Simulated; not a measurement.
InSe sheet (P-6m2):

```
In Se
1.0
     4.08308    0.00000    0.00000
     2.04154    3.53605    0.00000
     0.00000    0.00000   20.38000
In Se
2 2
Cartesian
  0.0000 0.0000 8.7776
  0.0000 0.0000 11.6024
  4.0831 2.3574 12.8775
  4.0831 2.3574 7.5025
```

Task: How large are the leading components of χ(2) far below the gap, by density functional theory with PBE, without spin-orbit coupling?

Result: By program:

```
component  unnamed, PBE, with local fields (nm·pm/V)
      xxy                                      91.6
      yyy                                      91.6
```

Sizes are given without sign. The space group P-6m2 has no centre of inversion. A semilocal gap that is too small makes χ(2) too large.

Note: cells built here by substitution need not match a known phase.

Wall times of the underlying runs (PBE, InSe, 4 atoms, k-mesh 8×8×1, cutoff 420 eV), all on 4 threads of Intel Xeon Platinum 8488C (Sapphire Rapids), shared host:

| run | wall time |
| --- | --- |
| cell relaxation | 14 s |
| SCF and bands | 5.8 s |
| dielectric response | 20 min |

[Logs are printed without paths, hosts, clocks, repeated set-up lines and the standing remarks that a program may print on its own settings, such as how far it seeks lower states.]
